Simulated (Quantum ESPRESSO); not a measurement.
**Canted and collinear textures of FeB**

The moments of FeB start in several directions and relax. Which textures last, and at what energy?

Program: Quantum ESPRESSO 7.5. Level of theory: PBE; plane waves with unnamed-code NC SR PBE potentials, no spin-orbit coupling. Results are calculated unless marked as measured.

### Step 1. The structure

Symmetry: Cmcm, No. 63, orthorhombic system. The conventional cell has a = 2.905 Å, b = 7.584 Å, c = 2.921 Å, α = 90.00°, β = 90.00°, γ = 90.00°. Fe has 7 B at 2.15 to 2.18 Å nearest. B has 2 B at 1.78 Å and 7 Fe at 2.15 to 2.18 Å nearest. Farther neighbours are not listed.

The cell comes from Materials Project 2023-11-01, a database of computed structures, and need not be the stable phase.

### Step 2. Start 1: collinear parallel

Contents of pw.in:

```
&CONTROL
  calculation = 'scf'
  prefix = 'pwscf'
  outdir = './tmp'
  pseudo_dir = './pseudo'
  disk_io = 'nowf'
/
&SYSTEM
  ibrav = 0
  celldm(1) = 8
  nat = 4
  ntyp = 2
  ecutwfc = 76
  nbnd = 54
  occupations = 'smearing'
  smearing = 'mp'
  degauss = 0.01469973
  noncolin = .true.
  starting_magnetization(1) = 0.175
  angle1(1) = 0
  angle2(1) = 0
  starting_magnetization(2) = 0
/
&ELECTRONS
  conv_thr = 4d-08
  electron_maxstep = 150
  mixing_beta = 0.3
/
ATOMIC_SPECIES
Fe     55.8450 Fe.upf
B      10.8100 B.upf
CELL_PARAMETERS alat
   0.3430918768973   -0.8957054489198    0.0000000000000
   0.3430918768973    0.8957054489198    0.0000000000000
   0.0000000000000    0.0000000000000    0.6899321625680
ATOMIC_POSITIONS crystal
Fe      0.8542301400    0.1457698600    0.7500000000
Fe      0.1457698600    0.8542301400    0.2500000000
B       0.5666097400    0.4333902600    0.7500000000
B       0.4333902600    0.5666097400    0.2500000000
K_POINTS automatic
6 6 6 0 0 0
```

Command:

```sh
$ OMP_NUM_THREADS=1 mpirun -n 4 pw.x -nk 4 -in pw.in > pw.out
```

The log of the run:

```text
Program PWSCF v.7.5 starts

     Fixed quantization axis for GGA:     0.000000    0.000000    1.000000
     Message from routine setup:
     using ibrav=0 with symmetry is DISCOURAGED, use correct ibrav instead

     K-points division:     npool     =       4
     Subspace diagonalization in iterative solution of the eigenvalue problem:

     bravais-lattice index     =            0
     lattice parameter (alat)  =       8.0000  a.u.
     unit-cell volume          =     217.1111 (a.u.)^3
     number of atoms/cell      =            4
     number of atomic types    =            2
     number of electrons       =        38.00
     number of Kohn-Sham states=           54
     kinetic-energy cutoff     =      76.0000  Ry
     charge density cutoff     =     304.0000  Ry
     scf convergence threshold =      4.0E-08
     mixing beta               =       0.3000
     number of iterations used =            8  plain     mixing
     Exchange-correlation= PBE
                           (   1   4   3   4   0   0   0)
     Noncollinear calculation without spin-orbit

     celldm(1)=   8.000000  celldm(2)=   0.000000  celldm(3)=   0.000000
     celldm(4)=   0.000000  celldm(5)=   0.000000  celldm(6)=   0.000000

     crystal axes: (cart. coord. in units of alat)
               a(1) = (   0.343092  -0.895705   0.000000 )
               a(2) = (   0.343092   0.895705   0.000000 )
               a(3) = (   0.000000   0.000000   0.689932 )

     reciprocal axes: (cart. coord. in units 2 pi/alat)
               b(1) = (  1.457336 -0.558219  0.000000 )
               b(2) = (  1.457336  0.558219 -0.000000 )
               b(3) = ( -0.000000  0.000000  1.449418 )

     PseudoPot. # 1 for Fe read from file:
     Fe.upf
     Pseudo is Norm-conserving + core correction, Zval = 16.0
    unnamed make-channels, of a published file: Generated using ONCVPSP code by D. R.

     PseudoPot. # 2 for B  read from file:
     B.upf
     Pseudo is Norm-conserving + core correction, Zval =  3.0
    unnamed make-channels, of a published file: Generated using ONCVPSP code by D. R.

     atomic species   valence    mass     pseudopotential
     Fe               16.00    55.84500     Fe( 1.00)
     B                 3.00    10.81000     B ( 1.00)

      8 Sym. Ops., with inversion, found ( 4 have fractional translation)

   Cartesian axes

     site n.     atom                  positions (alat units)
         1        Fe     tau(   1) = (   0.3430919  -0.6345717   0.5174491  )
         2        Fe     tau(   2) = (   0.3430919   0.6345717   0.1724830  )
         3        B      tau(   3) = (   0.3430919  -0.1193254   0.5174491  )
         4        B      tau(   4) = (   0.3430919   0.1193254   0.1724830  )

     number of k points=    52  Methfessel-Paxton smearing, width (Ry)=  0.0147
                       cart. coord. in units 2pi/alat
        k(    1) = (   0.0000000   0.0000000   0.0000000), wk =   0.0046296
        k(    2) = (   0.0000000   0.0000000   0.2415696), wk =   0.0092593
        k(    3) = (   0.0000000   0.0000000   0.4831393), wk =   0.0092593
        k(    4) = (   0.0000000   0.0000000  -0.7247089), wk =   0.0046296
        k(    5) = (   0.2428893   0.0930365   0.0000000), wk =   0.0185185
        [... 47 further k-points ...]

     Dense  grid:    19447 G-vectors     FFT dimensions: (  45,  45,  32)

     Generating pointlists ...
     new r_m :   0.2090 (alat units)  1.6724 (a.u.) for type    1
     new r_m :   0.1730 (alat units)  1.3843 (a.u.) for type    2

     Initial potential from superposition of free atoms

     starting charge      37.9987, renormalised to      38.0000

 ==============================================================================
     atom number    1 relative position :    0.3431  -0.6346   0.5174
     charge :    13.809720  (integrated on a sphere of radius 0.209)
     magnetization :          0.000000    0.000000    2.370593
     magnetization/charge:    0.000000    0.000000    0.171661
     polar coord.: r, theta, phi [deg] :     2.370593    0.000000  360.000000

 ==============================================================================

 ==============================================================================
     atom number    2 relative position :    0.3431   0.6346   0.1725
     charge :    13.809720  (integrated on a sphere of radius 0.209)
     magnetization :          0.000000    0.000000    2.370593
     magnetization/charge:    0.000000    0.000000    0.171661
     polar coord.: r, theta, phi [deg] :     2.370593    0.000000  360.000000

 ==============================================================================

 ==============================================================================
     atom number    3 relative position :    0.3431  -0.1193   0.5174
     charge :     1.368782  (integrated on a sphere of radius 0.173)
     magnetization :          0.000000    0.000000    0.043142
     magnetization/charge:    0.000000    0.000000    0.031518
     polar coord.: r, theta, phi [deg] :     0.043142    0.000000  360.000000

 ==============================================================================

 ==============================================================================
     atom number    4 relative position :    0.3431   0.1193   0.1725
     charge :     1.368782  (integrated on a sphere of radius 0.173)
     magnetization :          0.000000    0.000000    0.043142
     magnetization/charge:    0.000000    0.000000    0.031518
     polar coord.: r, theta, phi [deg] :     0.043142    0.000000  360.000000

 ==============================================================================
     Starting wfcs are   56 randomized atomic wfcs

     Self-consistent Calculation

     iteration #  1     ecut=    76.00 Ry     beta= 0.30
     Davidson diagonalization with overlap
     ethr =  1.00E-02,  avg # of iterations =  4.4

     total energy              =    -532.09793605 Ry
     estimated scf accuracy    <       0.38820252 Ry

     total magnetization       =    -0.00     0.00     3.91 Bohr mag/cell
     absolute magnetization    =     4.16 Bohr mag/cell

     iteration #  2     ecut=    76.00 Ry     beta= 0.30
     Davidson diagonalization with overlap
     ethr =  1.02E-03,  avg # of iterations =  2.4

     total energy              =    -532.18219070 Ry
     estimated scf accuracy    <       0.11059163 Ry

     total magnetization       =    -0.00     0.00     3.51 Bohr mag/cell
     absolute magnetization    =     3.86 Bohr mag/cell

     [... further iterations left out ...]

     iteration # 11     ecut=    76.00 Ry     beta= 0.30
     Davidson diagonalization with overlap
     ethr =  3.50E-10,  avg # of iterations =  2.1

     total energy              =    -532.20987752 Ry
     estimated scf accuracy    <       0.00000006 Ry

     total magnetization       =     0.00     0.00     3.14 Bohr mag/cell
     absolute magnetization    =     3.46 Bohr mag/cell

     iteration # 12     ecut=    76.00 Ry     beta= 0.30
     Davidson diagonalization with overlap
     ethr =  1.68E-10,  avg # of iterations =  2.1

 ==============================================================================
     atom number    1 relative position :    0.3431  -0.6346   0.5174
     charge :    13.724885  (integrated on a sphere of radius 0.209)
     magnetization :          0.000000   -0.000000    1.578287
     magnetization/charge:    0.000000   -0.000000    0.114995
     polar coord.: r, theta, phi [deg] :     1.578287    0.000000  360.000000

 ==============================================================================

 ==============================================================================
     atom number    2 relative position :    0.3431   0.6346   0.1725
     charge :    13.724885  (integrated on a sphere of radius 0.209)
     magnetization :         -0.000000   -0.000000    1.578287
     magnetization/charge:   -0.000000   -0.000000    0.114995
     polar coord.: r, theta, phi [deg] :     1.578287    0.000000  360.000000

 ==============================================================================

 ==============================================================================
     atom number    3 relative position :    0.3431  -0.1193   0.5174
     charge :     1.410406  (integrated on a sphere of radius 0.173)
     magnetization :         -0.000000   -0.000000   -0.036759
     magnetization/charge:   -0.000000   -0.000000   -0.026063
     polar coord.: r, theta, phi [deg] :     0.036759  180.000000  360.000000

 ==============================================================================

 ==============================================================================
     atom number    4 relative position :    0.3431   0.1193   0.1725
     charge :     1.410406  (integrated on a sphere of radius 0.173)
     magnetization :          0.000000   -0.000000   -0.036759
     magnetization/charge:    0.000000   -0.000000   -0.026063
     polar coord.: r, theta, phi [deg] :     0.036759  180.000000  360.000000

 ==============================================================================

     End of self-consistent calculation

     [... lines left out ...]
     the Fermi energy is    18.4076 ev

!    total energy              =    -532.20987760 Ry
     estimated scf accuracy    <          3.9E-09 Ry
     smearing contrib. (-TS)   =      -0.00000955 Ry
     internal energy E=F+TS    =    -532.20986805 Ry

     The total energy is F=E-TS. E is the sum of the following terms:
     one-electron contribution =    -221.83168747 Ry
     hartree contribution      =     137.33746727 Ry
     xc contribution           =     -98.92589705 Ry
     ewald contribution        =    -348.78975080 Ry

     total magnetization       =    -0.00     0.00     3.13 Bohr mag/cell
     absolute magnetization    =     3.46 Bohr mag/cell

     convergence has been achieved in  12 iterations

=------------------------------------------------------------------------------=
   JOB DONE.
=------------------------------------------------------------------------------=
```

Elapsed: 84 s, on 4 MPI ranks of Arm Neoverse V1, shared host; peak memory 0.56 GiB.

Spin moment in the atom's sphere by atom:

```tsv
atom	x (μB)	y (μB)	z (μB)	size
Fe1	0.00	0.00	1.58	1.58
Fe2	0.00	0.00	1.58	1.58
B3	0.00	0.00	-0.04	0.04
B4	0.00	0.00	-0.04	0.04
```

Numbers from this step:

```
smearing term TS       : 1.30e-4 eV
magnetization          : 0, 0, 3.134 μB
absolute magnetization : 3.46 μB
final state            : ferromagnetic
```

### Step 3. Start 2: two sublattices 120 degrees apart

pw.in, as its differences from that of step 2:

```diff
@@ -11,3 +11,3 @@
   nat = 4
-  ntyp = 2
+  ntyp = 3
   ecutwfc = 76
@@ -19,5 +19,8 @@
   starting_magnetization(1) = 0.175
-  angle1(1) = 0
+  angle1(1) = 90
   angle2(1) = 0
-  starting_magnetization(2) = 0
+  starting_magnetization(2) = 0.175
+  angle1(2) = 90
+  angle2(2) = 120
+  starting_magnetization(3) = 0
 /
@@ -29,3 +32,4 @@
 ATOMIC_SPECIES
-Fe     55.8450 Fe.upf
+Fe1    55.8450 Fe.upf
+Fe2    55.8450 Fe.upf
 B      10.8100 B.upf
@@ -36,4 +40,4 @@
 ATOMIC_POSITIONS crystal
-Fe      0.8542301400    0.1457698600    0.7500000000
-Fe      0.1457698600    0.8542301400    0.2500000000
+Fe1     0.8542301400    0.1457698600    0.7500000000
+Fe2     0.1457698600    0.8542301400    0.2500000000
 B       0.5666097400    0.4333902600    0.7500000000
```

The log of the run:

```text
     [... lines left out ...]
Program PWSCF v.7.5 starts
     [... lines left out ...]
     number of atoms/cell      =            4
     [... lines left out ...]
     number of electrons       =        38.00
     number of Kohn-Sham states=           54
     kinetic-energy cutoff     =      76.0000  Ry
     charge density cutoff     =     304.0000  Ry
     scf convergence threshold =      4.0E-08
     [... lines left out ...]
     Noncollinear calculation without spin-orbit
     [... lines left out ...]
      2 Sym. Ops. (no inversion) found ( 1 have fractional translation)
     [... lines left out ...]
     number of k points=   120  Methfessel-Paxton smearing, width (Ry)=  0.0147
     [... lines left out ...]
     iteration # 64     ecut=    76.00 Ry     beta= 0.30
     [... lines left out ...]
     atom number    1 relative position :    0.3431  -0.6346   0.5174
     [... lines left out ...]
     magnetization :          0.796861    1.356022   -0.000000
     [... lines left out ...]
     atom number    2 relative position :    0.3431   0.6346   0.1725
     [... lines left out ...]
     magnetization :          0.794662    1.357181   -0.000000
     [... lines left out ...]
     atom number    3 relative position :    0.3431  -0.1193   0.5174
     [... lines left out ...]
     magnetization :         -0.018434   -0.031373   -0.000000
     [... lines left out ...]
     atom number    4 relative position :    0.3431   0.1193   0.1725
     [... lines left out ...]
     magnetization :         -0.018405   -0.031436    0.000000
     [... lines left out ...]
     the Fermi energy is    18.4058 ev
!    total energy              =    -532.20970143 Ry
     estimated scf accuracy    <       0.00000002 Ry
     smearing contrib. (-TS)   =      -0.00001258 Ry
     [... lines left out ...]
     total magnetization       =     1.58     2.70    -0.00 Bohr mag/cell
     absolute magnetization    =     3.44 Bohr mag/cell
     convergence has been achieved in  64 iterations
```

It took 19 min on 4 MPI ranks; peak memory 0.83 GiB.

Spin moment in the atom's sphere by atom:

```tsv
atom	x (μB)	y (μB)	z (μB)	size
Fe1	0.80	1.36	0.00	1.57
Fe2	0.79	1.36	0.00	1.57
B3	-0.02	-0.03	0.00	0.04
B4	-0.02	-0.03	0.00	0.04
```

Numbers from this step:

| Item | Value |
| --- | --- |
| smearing term TS | 1.71e-4 eV |
| magnetization | 1.584, 2.701, 0 μB |
| absolute magnetization | 3.444 μB |
| final state | ferromagnetic |

Valence density in the bc plane of the conventional cell at fractional x = 0.500, with atoms of Fe and B within 0.2 Å of it. It is the smooth field of the valence electrons, not physical close to the nuclei.

Ten steps, logarithmic in the rise over the least value, from '0' (0 e/Å³) to '9' (17 e/Å³), each cell a mean:
```
221100111112688411223
211000000013899622212
221000000013899622222
322101233111466311223
332213788411111000122
212224999610000000012
322224899510000000012
332112566311233101122
```
Columns run along b (7.6 Å), rows up along c (2.9 Å), edges of the conventional cell, whose origin can differ from the input's. Atoms in or near the plane, at fractional coordinates: Fe at (0.65, 0.75), Fe at (0.35, 0.25), B at (0.93, 0.75), B at (0.07, 0.25).

[end of part 1 of 2]

[Logs and program files are shortened in this print: banners, set-up blocks, solver, clock and traceback lines can be left out without a mark of their own.]

[Logs are printed without paths, hosts, clocks, repeated set-up lines and the standing remarks that a program may print on its own settings, such as how far it seeks lower states.]

[Hosts, paths, dates, database ids (printed as entryN), source tags and the programs' standing remarks are cut or masked in the printed files.]

[Where a cell is said to come from a database of computed structures, the database is the Materials Project.]
